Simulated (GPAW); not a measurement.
Consider CdS (Hawleyite, F-43m).

```
Cd S
1.0
     0.00000    2.91650    2.91650
     2.91650    0.00000    2.91650
     2.91650    2.91650    0.00000
Cd S
1 1
Cartesian
  0.0000 0.0000 0.0000
  4.3748 4.3748 4.3748
```

Absorber: atom 2, with 4 Cd at 2.53 Å (tetrahedral, site symmetry -43m). Method: GPAW, PBE, full core hole (charged cell), 8-atom cell with 5.8 Å between holes, 4×4×4 k points, dipole transitions, Gaussian full width 0.9 eV up to 4 eV, rising linearly to 3.5 eV at 25 eV.

Predict the near-edge structure at the S K edge.

Main maxima up to 24 eV above the zero (height): 3.4 eV (2.30), 6.1 eV (1.55), 7.4 eV (1.55) and 14.4 eV (1.41). A K edge sees empty p states on the absorber. The total-energy difference plus the lowest empty eigenvalue puts the zero at 2482.26 eV. One term is added: -16.94 eV, since the hole is spin-paired here and a spin-polarised one costs that much less in the free atom (computed apart). The photon energy is then 2465.32 eV. The functional and the charged cell's background leave an error of a few eV in such absolute values.

The S K spectrum (energy from the lowest empty level; intensity scaled to a mean of 1 over the first 20 eV):

```csv
E (eV),intensity
-2.00,0.00
-1.25,0.00
-0.50,0.00
0.25,0.02
1.00,0.20
1.75,0.54
2.50,1.41
3.25,2.22
4.00,1.76
4.75,1.34
5.50,1.34
6.25,1.53
7.00,1.45
7.75,1.43
8.50,0.80
9.25,0.61
10.00,0.49
10.75,0.41
11.50,0.54
12.25,0.79
13.00,1.11
13.75,1.35
14.50,1.41
15.25,1.30
16.00,1.06
16.75,0.84
17.50,0.70
18.25,0.66
19.00,0.67
19.75,0.74
20.50,0.80
21.25,0.84
22.00,0.87
22.75,0.95
23.50,1.08
24.25,1.21
25.00,1.29
25.75,1.30
26.50,1.27
27.25,1.20
28.00,1.12
28.75,1.06
29.50,1.05
30.25,1.07
31.00,1.08
31.75,1.07
```

The holes are only 5.8 Å apart, so the shape is probably not converged with cell size; no larger cell was run here. The mesh is coarse (0.27 Å⁻¹ between points), so small maxima may be mesh ripples. Lifetime broadening is put in by hand, and intensities beyond about 20 eV depend on it and on the partial waves. The structure is a published determination, not relaxed.

What the underlying runs cost (GPAW, PBE, CdS, cutoff 430 eV), all on 2 MPI ranks of Arm Neoverse V1, shared host:

| run | atoms | k-mesh | spectrum's k-mesh | empty bands | core hole | wall time |
| --- | --- | --- | --- | --- | --- | --- |
| SCF | 2 | 7×7×7 | – | – | – | 4.8 s |
| core-level spectrum | 8 | 3×3×3 | 4×4×4 | 121 | FCH | 2.3 min |

[Banner, clock and machine lines of the logs are left out without a mark of their own.]

[Logs are printed without paths, hosts, clocks, repeated set-up lines and the standing remarks that a program may print on its own settings, such as how far it seeks lower states.]

[Hosts, paths, dates, database ids (printed as entryN), source tags and the programs' standing remarks are cut or masked in the printed files.]

[Lists of maxima count a maximum above −3 eV only where it reaches 4 % of the highest in the window and stands out from its surroundings by 2 % of it (1.5 % where it reaches 55 %); shoulders and weaker maxima are passed over, and of the rest the first, up to two pre-edge ones and the few strongest are named.]
